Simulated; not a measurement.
# The valence band of CsPbBr3 as photoemission sees it, part 2 of 2

What would valence photoemission of CsPbBr3 look like, and what sets its shape?

DFT, PBE, plane-wave PAW, default files, scalar-relativistic (the session's first sound run).

So far. Step 2 (Self-consistent run, DOS and bands): At this level the gap is 1.52 eV on the path. Step 4 (With RPBE): At this level the gap is 1.62 eV on the path.

## Step 5: With r²SCAN

This step: DFT, r2SCAN, plane-wave PAW, default files, scalar-relativistic.

The run is repeated with r²SCAN on the same cell, to see how much the levels hang on the functional.

Contents of input.yaml:

```yaml
crystal:
  lattice:
    - [5.87, 0.0, 0.0]
    - [0.0, 5.87, 0.0]
    - [0.0, 0.0, 5.87]
  atoms:
    - { symbol: Pb, position: [0.5, 0.5, 0.5] }
    - { symbol: Cs, position: [0.0, 0.0, 0.0] }
    - { symbol: Br, position: [0.5, 0.5, 0.0] }
    - { symbol: Br, position: [0.5, 0.0, 0.5] }
    - { symbol: Br, position: [0.0, 0.5, 0.5] }
kpoints:
  mp_grid: { grid: [4, 4, 4] }
  band_path:
    path:
      - [[0.0, 0.0, 0.0], [0.0, 0.5, 0.0], [0.5, 0.5, 0.0], [0.0, 0.0, 0.0], [0.5, 0.5, 0.5], [0.0, 0.5, 0.0]]
      - [[0.5, 0.5, 0.5], [0.5, 0.5, 0.0]]
    npoints: 15
scf:
  occupations: { method: fermi_dirac, width: 0.02 }
  n_extra_bands: 14
hamiltonian:
  xc: r2scan
  pseudopotentials: { kind: paw }
output:
  forces: true
  stress: true
  dos:
    projected: true
    de: 0.05
    e_range: [-30, 12]
    nscf_kmesh: { grid: [8, 8, 8] }
  fatbands: true
```

On the command line:

```console
dft run input.yaml --threads 2 --pin off --max-ram 4096MiB --backend cpu --events-out ev --progress --plain --runs-dir out
```

The job ended after 38 s (2 threads of Arm Neoverse V2, shared host; peak memory 0.92 GiB; 76 s of CPU time).

This step gave:

```yaml
free_energy: -25992.7149 eV
fermi_energy: 4.553 eV
pressure: 0.8805 GPa
gap_on_the_k_mesh: 1.889 eV
gap_on_the_path: 1.889 eV
least_direct_gap_on_the_path: 1.889 eV
```

Electronic bands along the path, in eV, zero at the valence-band maximum; v1 is the highest filled band, c1 the lowest empty one:

```tsv
point	v4	v3	v2	v1	c1	c2	c3	c4
Γ	-2.36	-2.24	-2.24	-2.24	3.46	4.43	4.43	5.26
0.53 of the way	-2.43	-2.31	-2.31	-2.16	4.09	4.55	4.87	4.93
X	-2.49	-2.35	-2.35	-1.54	2.93	4.89	5.46	5.47
0.47 of the way	-2.45	-2.37	-2.11	-1.38	2.71	4.34	5.31	5.46
M	-2.58	-2.47	-1.88	-0.75	2.44	2.44	5.25	5.65
0.47 of the way	-2.41	-2.35	-2.10	-2.00	4.16	4.16	4.75	5.25
Γ	-2.36	-2.24	-2.24	-2.24	3.46	4.43	4.43	5.26
0.47 of the way	-2.15	-2.15	-2.15	-2.15	4.21	4.26	4.26	4.94
R	-1.86	-1.86	-1.86	0.00	1.89	1.89	1.89	5.03
0.47 of the way	-2.16	-2.12	-2.02	-1.14	2.37	3.65	3.75	5.31
X	-2.49	-2.35	-2.35	-1.54	2.93	4.89	5.46	5.47
jump to R	-1.86	-1.86	-1.86	0.00	1.89	1.89	1.89	5.03
0.47 of the way	-2.10	-2.10	-1.87	-0.56	2.14	2.14	3.50	5.42
M	-2.58	-2.47	-1.88	-0.75	2.44	2.44	5.25	5.65
```

Of the projections kept (Pb s, Pb p, Cs s, Cs p, Br s, Br p, not projected), the largest for each band there; the rest of the weight can lie on other orbitals:

```tsv
point	v4	v3	v2	v1	c1	c2	c3	c4
Γ	Br p 1.00	Br p 0.99	Br p 0.99	Br p 0.99	Cs s 0.80	not projected 1.00	not projected 1.00	not projected 1.00
X	Br p 0.99	Br p 0.99	Br p 0.99	Br p 0.81	Pb p 0.80	Cs s 0.71	not projected 1.00	not projected 0.99
M	Br p 0.99	Br p 0.98	Br p 1.00	Br p 0.73	Pb p 0.76	Pb p 0.76	Pb p 0.66	not projected 1.00
Γ	Br p 1.00	Br p 0.99	Br p 0.99	Br p 0.99	Cs s 0.80	not projected 1.00	not projected 1.00	not projected 1.00
R	Br p 1.00	Br p 1.00	Br p 1.00	Br p 0.68	Pb p 0.85	Pb p 0.85	Pb p 0.85	Cs s 0.81
X	Br p 0.99	Br p 0.99	Br p 0.99	Br p 0.81	Pb p 0.80	Cs s 0.71	not projected 1.00	not projected 0.99
```

The DOS has structure finer than the step of the table below, so its rows give means over 1 eV, whole bins alone (the curve runs from -23.6 to 8.01 eV). Peaks (eV: height): total -22.1: 20, -17.4: 60.6, -8.6: 60.0, -2.3: 18.4; Br 4p -3.1: 8.74, -2.3: 18.0; Cs 5p -8.6: 57.2; Pb 6s -15.2: 0.365, -8.6: 1.60, -1.5: 0.330; Pb 6p -15.0: 1.51, 2.9: 1.66, 5.2: 1.45, 5.4: 1.99.

* holds the states left over by the projection beside any projected weight of its own. DOS against E, zero at the valence-band maximum; means over each step; 7 of 10 lines; values in states/eV/cell:

```tsv
E (eV)	total	Br 4p	Cs 5p	Pb 6s	Pb 6p	Br 4s	Cs 6p*
-23	0	0	0	0	0	0	0
-22	2.00	0.00237	0	9.3e-6	0.00303	5.1e-5	0
-21	0	0	0	0	0	0	0
-20	0	0	0	0	0	0	0
-19	0	0	0	0	0	0	0
-18	1.91	0.00928	0	3.3e-4	0.00187	0.0619	0
-17	8.09	0.0162	0	3.9e-4	0.00214	0.0614	0
-16	0	0	0	0	0	0	0
-15	6.00	0.0117	0.00232	0.0973	0.346	5.31	0
-14	0	0	0	0	0	0	0
-13	0	0	0	0	0	0	0
-12	0	0	0	0	0	0	0
-11	0	0	0	0	0	0	0
-10	0	0	0	0	0	0	0
-9	6.33	0.217	5.62	0.449	0.0130	0.0239	0.00203
-8	1.60	0.261	0.324	0.919	0.0152	0.0731	0.00407
-7	0.0737	0.00657	0	0.0598	9.0e-4	0.00598	2.5e-4
-6	0	0	0	0	0	0	0
-5	0.0684	0.0490	0	3.2e-6	0.0186	3.0e-5	7.4e-4
-4	3.00	2.22	0	0.0298	0.694	0.0251	0.0263
-3	6.40	5.88	0	0.0367	0.236	0.0421	0.0695
-2	7.61	7.31	0	0.144	0.0779	0.00983	0.0536
-1	0.894	0.614	0	0.201	0.0571	0.00939	0.00916
0	0.0279	0.0175	0	0.00804	0.00179	3.0e-4	2.1e-4
1	0	0	0	0	0	0	0
2	0.385	0.0204	0	4.2e-4	0.306	0.0387	0.0193
3	1.80	0.206	0	0.0128	1.33	0.144	0.0986
4	1.81	0.278	0	0.0203	0.937	0.110	0.162
5	4.87	0.429	0	0.00532	1.08	0.0482	2.42
6	6.90	0.245	0	0.00486	0.542	0.00718	5.87
7	3.86	0.0500	0	0.00192	0.0621	0.00546	3.60
```

The two runs compared:

```tsv
quantity	this run	base run	difference
gap on the path (eV)	1.8887	1.5223	0.366
least direct gap on the path (eV)	1.8887	1.5223	0.366
gap on the k-mesh (eV)	1.8887	1.5223	0.366
```

One result that differs is the gap on the path, 1.89 eV against 1.52 eV.

At this level the gap is 1.89 eV on the path.

## Step 6: A coarser DOS mesh

This step: DFT, PBE, plane-wave PAW, default files, scalar-relativistic.

A coarser mesh is cheaper; this run shows what it does to the DOS. The DOS is also smeared by Gaussians here, in place of tetrahedra.

input.yaml, the sections that differ from step 5:

```yaml
kpoints:
  mp_grid: { grid: [4, 4, 4] }
hamiltonian:
  xc: pbe
  pseudopotentials: { kind: paw }
output:
  forces: true
  stress: true
  dos:
    projected: true
    de: 0.05
    e_range: [-30, 12]
    nscf_kmesh: { grid: [4, 4, 4] }
    method: { smearing: { sigma: 0.1, scheme: gaussian } }
# crystal, scf: as in step 5
```

The job ended after 3.5 s (2 threads; peak memory 0.46 GiB; 6.7 s of CPU time).

This step gave:

| Quantity | Value |
| --- | --- |
| free energy | -25933.1846 eV |
| Fermi energy | 4.597 eV |
| pressure | 1.559 GPa |
| gap on the k-mesh | 1.522 eV |
| share of occupied states in no projected shell | 0.0029 of the occupied states in the window |

The DOS has structure finer than the step of the table below, so its rows give means over 2 eV, whole bins alone (the curve runs from -23.3 to 7.53 eV). Peaks (eV: height): total -16.8: 40.7, -14.5: 11.0, -8.3: 31.1, -2.0: 17.9; Br 4p -4.3: 4.30, -2.3: 15.1, -2.0: 16.9; Cs 5p -8.3: 29.6; Pb 6s -8.5: 1.57, -8.2: 2.02, -7.8: 1.42, -7.5: 0.708; Pb 6p -4.3: 1.75, 2.0: 2.00, 3.7: 3.15, 5.0: 2.15.

* holds the states left over by the projection beside any projected weight of its own. DOS against E, zero at the valence-band maximum; means over each step; 7 of 10 lines; values in states/eV/cell:

```tsv
E (eV)	total	Br 4p	Cs 5p	Pb 6s	Pb 6p	Br 4s	Cs 6p*
-22	1.000	0.00120	0	5.9e-6	0.00155	2.9e-5	0
-20	0	0	0	0	0	0	0
-18	0.186	6.2e-4	0	3.0e-5	1.5e-4	0.00675	0
-16	4.82	0.0122	0	4.0e-4	0.00173	0.0526	0
-14	3.00	0.00591	0.00116	0.0499	0.171	2.66	0
-12	0	0	0	0	0	0	0
-10	0.00843	0.00263	0	0.00578	0	0	1.4e-5
-8	3.98	0.226	2.97	0.713	0.0137	0.0531	0.00278
-6	0.00856	0	0	0.00764	0	8.6e-4	2.9e-5
-4	2.47	1.86	0	0.0316	0.485	0.0295	0.0217
-2	6.36	6.03	0	0.122	0.0837	0.0135	0.0605
0	0.169	0.119	0	0.0431	0.00415	7.4e-4	0.00144
2	0.759	0.0463	0	2.7e-4	0.594	0.0731	0.0360
4	3.35	0.405	0	0.0188	1.10	0.0958	1.10
6	5.72	0.199	0	0.00304	0.407	0.00371	4.95
```

The two runs compared:

```tsv
quantity	this run	base run	difference
gap on the k-mesh (eV)	1.5223	1.5223	-9.3e-15
```

## Step 7: Other settings: scf.eigensolver.kind = "davidson"

This step: DFT, PBE, plane-wave PAW, default files, scalar-relativistic; changed: scf.eigensolver.kind = "davidson".

Some settings are changed to see whether the read-outs move.

Changes to input.yaml since step 6:

```diff
@@ -16,2 +16,3 @@
   n_extra_bands: 14
+  eigensolver: { kind: davidson }
 hamiltonian:
@@ -26,3 +27,2 @@
     e_range: [-30, 12]
-    nscf_kmesh: { grid: [4, 4, 4] }
-    method: { smearing: { sigma: 0.1, scheme: gaussian } }
+    nscf_kmesh: { grid: [8, 8, 8] }
```

Elapsed: 6.6 s, on 2 threads; peak memory 0.45 GiB.

The DOS has structure finer than the step of the table below, so its rows give means over 1 eV, whole bins alone (the curve runs from -23.0 to 7.52 eV). Peaks (eV: height): total -21.5: 20, -16.8: 64.5, -8.3: 58.9, -2.2: 18.8; Br 4p -3.0: 7.51, -2.4: 11.4, -2.2: 18.3; Cs 5p -8.3: 56.9; Pb 6s -14.7: 0.343, -8.4: 1.68, -8.2: 1.45, -1.5: 0.322; Pb 6p -4.1: 1.37, 2.5: 1.66, 4.7: 1.49, 5.0: 1.91.

* holds the states left over by the projection beside any projected weight of its own. DOS against E, zero at the valence-band maximum; means over each step; 7 of 10 lines; values in states/eV/cell:

```tsv
E (eV)	total	Br 4p	Cs 5p	Pb 6s	Pb 6p	Br 4s	Cs 6p*
-22	0.754	9.1e-4	0	4.5e-6	0.00117	2.2e-5	0
-21	1.25	0.00150	0	7.5e-6	0.00193	3.6e-5	0
-20	0	0	0	0	0	0	0
-19	0	0	0	0	0	0	0
-18	0	0	0	0	0	0	0
-17	10.00	0.0256	0	6.8e-4	0.00376	0.117	0
-16	0	0	0	0	0	0	0
-15	1.91	0.00804	0.00149	0.0836	0.0941	1.63	0
-14	4.09	0.00379	8.3e-4	0.0163	0.247	3.69	0
-13	0	0	0	0	0	0	0
-12	0	0	0	0	0	0	0
-11	0	0	0	0	0	0	0
-10	0	0	0	0	0	0	0
-9	0.348	0.0945	0.00752	0.236	0.00243	0.00743	6.8e-4
-8	7.53	0.354	5.94	1.12	0.0243	0.0903	0.00459
-7	0.118	0.0110	1.0e-4	0.0951	0.00137	0.00966	3.7e-4
-6	0	0	0	0	0	0	0
-5	0	0	0	0	0	0	0
-4	2.70	1.94	0	0.0216	0.687	0.0199	0.0233
-3	5.08	4.47	0	0.0417	0.322	0.0506	0.0587
-2	9.16	8.85	0	0.112	0.0890	0.0105	0.0750
-1	1.03	0.727	0	0.208	0.0663	0.0100	0.0105
0	0.0275	0.0174	0	0.00749	0.00204	3.2e-4	2.2e-4
1	5.1e-4	0	0	0	4.3e-4	5.7e-5	1.9e-5
2	1.10	0.0981	0	0.00427	0.841	0.0992	0.0537
3	1.74	0.253	0	0.0200	1.10	0.127	0.100
4	2.38	0.332	0	0.0148	0.930	0.0853	0.551
5	7.15	0.478	0	0.00715	1.03	0.0229	4.83
6	5.92	0.146	0	0.00185	0.267	0.00550	5.34
7	3.86	0.0421	0	0.00170	0.0651	0.00424	3.67
```

Simulated valence spectra by photon energy, shown to 13 eV, since a deeper line would dwarf them at some energies; the 100 % can be that line's tail at the edge; this run's widths, added to any smearing of the DOS itself: Gaussian 0.6 eV, Lorentzian 0.05 eV plus 0.08 an eV of depth. Table of intensity by binding energy, zero at the valence-band maximum; values in % of the maximum within 13 eV:

```tsv
binding energy (eV)	21.2 eV	100 eV	150 eV	1486.7 eV	5950 eV
-1	0.599	2.57	1.06	1.11	1.19
0	1.51	3.82	2.09	2.16	2.16
1	12.0	16.3	13.6	13.9	13.4
2	91.0	91.1	91.1	91.2	65.4
3	48.8	54.8	50.2	50.3	39.0
4	22.6	28.4	22.9	24.1	22.1
5	2.98	8.23	4.40	4.93	5.43
6	0.845	7.77	3.27	4.19	5.71
7	0.454	13.2	6.75	9.79	15.1
8	-	45.8	32.0	55.0	82.8
9	-	26.5	15.4	25.4	37.8
10	-	16.9	5.62	7.08	10.3
11	-	21.2	5.86	5.93	8.65
12	-	32.6	9.02	7.96	11.8
```

Maxima picked by a test of local sharpness, so broad peaks and shoulders can be missing; peaks within 0.45 eV of a curve's cut are left out. Valence peaks, by row:

```tsv
photon energy (eV)	binding energy (eV)	height (% of the maximum within 13 eV)	main shell	its share (%)
21.2	2.2	100	Br 4p	99.48
100	21.25	52.42	Cs 5s	50.6
100	16.8	922.1	Pb 5d	98.54
100	14.65	229.7	Br 4s	51.1
100	8.3	53.47	Cs 5p	63.64
100	2.2	100	Br 4p	92.81
150	21.45	20.23	Cs 5s	80.59
150	16.8	137	Pb 5d	94.59
150	14.45	83.86	Br 4s	82.34
150	8.3	38.1	Cs 5p	74.11
150	2.2	100	Br 4p	97.91
1487	21.4	15.95	Cs 5s	71.97
1487	16.8	161.7	Pb 5d	97.1
1487	14.5	59.31	Br 4s	68.51
1487	8.3	67.39	Cs 5p	84.97
1487	2.2	100	Br 4p	97.57
5950	21.45	30.43	Cs 5s	81.52
5950	16.8	201.9	Pb 5d	95.86
5950	14.45	96.7	Br 4s	75.43
5950	8.3	100	Cs 5p	81.06
5950	2.2	71.18	Br 4p	93.41
```

Spectra as before, but with a recipe of its own (widths, and in some runs the light), which changes peak heights and what is resolved: Gaussian 0.6 eV, Lorentzian 0.05 eV plus 0.08 times the binding energy, linear light, analyser at 0°, Fermi edge at 300 K; some photon energies differ too.

Side by side:

```tsv
quantity	this run	base run	difference
gap on the k-mesh (eV)	1.5223	1.5223	1.2e-5
```

The gap on the k-mesh moves by 0.00 eV at most against the base run, and the converged energy is the same to the last digits.

## Step 8: Other settings

This step: DFT, PBE, plane-wave PAW, default files, scalar-relativistic; changed: scf.mixing.algorithm = "msr1", scf.mixing.beta = 0.7, scf.mixing.ndim = 8, scf.eigensolver.kind = "davidson", basis.precision = "f64", scf.convergence.dr2_threshold = 1e-09.

Changes to input.yaml since step 7:

```diff
@@ -16,3 +16,5 @@
   n_extra_bands: 14
+  mixing: { algorithm: msr1, beta: 0.7, ndim: 8 }
   eigensolver: { kind: davidson }
+  convergence: { dr2_threshold: 1.0e-09 }
 hamiltonian:
@@ -28 +30,3 @@
     nscf_kmesh: { grid: [8, 8, 8] }
+basis:
+  precision: f64
```

Wall time 6.7 s (2 threads); peak memory 0.44 GiB.

Side by side:

```tsv
quantity	this run	base run	difference
gap on the k-mesh (eV)	1.5223	1.5223	-2.1e-6
```

The gap on the k-mesh moves by 0.00 eV at most against the base run, and the converged energy is the same to the last digits.

## Step 9: What came out

```json
{"least gap on the mesh and the path": "1.52 eV", "strongest listed peak within 13 eV of the zero, at 1486.7 eV": "8.3 eV binding, mostly Cs 5p", "strongest listed peak within 13 eV of the zero, at 21.2 eV": "2.2 eV binding, mostly Br 4p", "PBE (18 s on 2 threads)": "gap 1.52 eV, highest Al Kα peak within 13 eV at 8.3 eV (Cs 5p)", "spin–orbit (4.6 min on 2 threads)": "gap 0.30 eV, highest Al Kα peak within 13 eV at 2.5 eV (Br 4p)", "RPBE (17 s on 2 threads)": "gap 1.62 eV, highest Al Kα peak within 13 eV at 8.4 eV (Cs 5p)", "r²SCAN (38 s on 2 threads)": "gap 1.89 eV, highest Al Kα peak within 13 eV at 2.3 eV (Br 4p)", "coarse-dos (3.5 s on 2 threads)": "gap 1.52 eV on a coarse mesh, an upper bound, highest Al Kα peak within 13 eV at 8.3 eV (Cs 5p)", "other settings (6.6 s on 2 threads)": "gap 1.52 eV, highest Al Kα peak within 13 eV at 2.2 eV (Br 4p)", "other settings #2 (6.7 s on 2 threads)": "gap 1.52 eV, highest Al Kα peak within 13 eV at 2.2 eV (Br 4p)"}
```

In words: CsPbBr3 is an insulator or semiconductor at the base level (gap 1.52 eV), and its valence spectrum changes with photon energy as the shells' cross sections do. At 1486.7 eV the valence spectrum has its highest listed peaks within 13 eV at 2.2 eV (Br 4p) and 8.3 eV (Cs 5p), and the deeper Pb 5d line at 16.8 eV is higher still (without the spin–orbit splitting that a measurement shows). The shell named is the one with most of the intensity, cross sections included, not always the one with most states there. In the main run, from 1486.7 eV towards hard X-rays the Br 4s share grows by 8 points, as its cross section falls more slowly with photon energy than those of the shells it gains on. With spin-orbit coupling on, the gap goes from 1.52 to 0.30 eV. With RPBE, the gap on the path moves from 1.52 to 1.62 eV. With r²SCAN, the gap on the path moves from 1.52 to 1.89 eV. With coarser mesh for the DOS, the gap stays within 0.02 eV. At 21.2 eV the area is led by Br 4p (97 %), at 9251.7 eV by Pb 5d (42 %), a shell that the model's window at 21.2 eV leaves out. Kohn–Sham levels aren't quasiparticle energies, so peak positions are approximate. Semilocal functionals underbind filled localised shells, so the Pb 5d peak should lie deeper in a measurement, and spin–orbit coupling splits d and f lines of heavy atoms. Each run has its own recipe for the spectra (widths, photon energies, in some runs the light), so peak heights and places can differ between runs for that reason too. Semilocal Kohn–Sham gaps are too small as a rule.

[Logs are printed without paths, hosts, clocks, repeated set-up lines and the standing remarks that a program may print on its own settings, such as how far it seeks lower states.]

[Hosts, paths, dates, database ids (printed as entryN), source tags and the programs' standing remarks are cut or masked in the printed files.]

[Maps of the electrostatic potential energy from the program leave out the sawtooth potential of an applied field or a dipole correction, so their vacuum need not be flat; work functions include it.]

[Peak lists hold at most the 14 tallest peaks of each spectrum; further lines can be left out.]
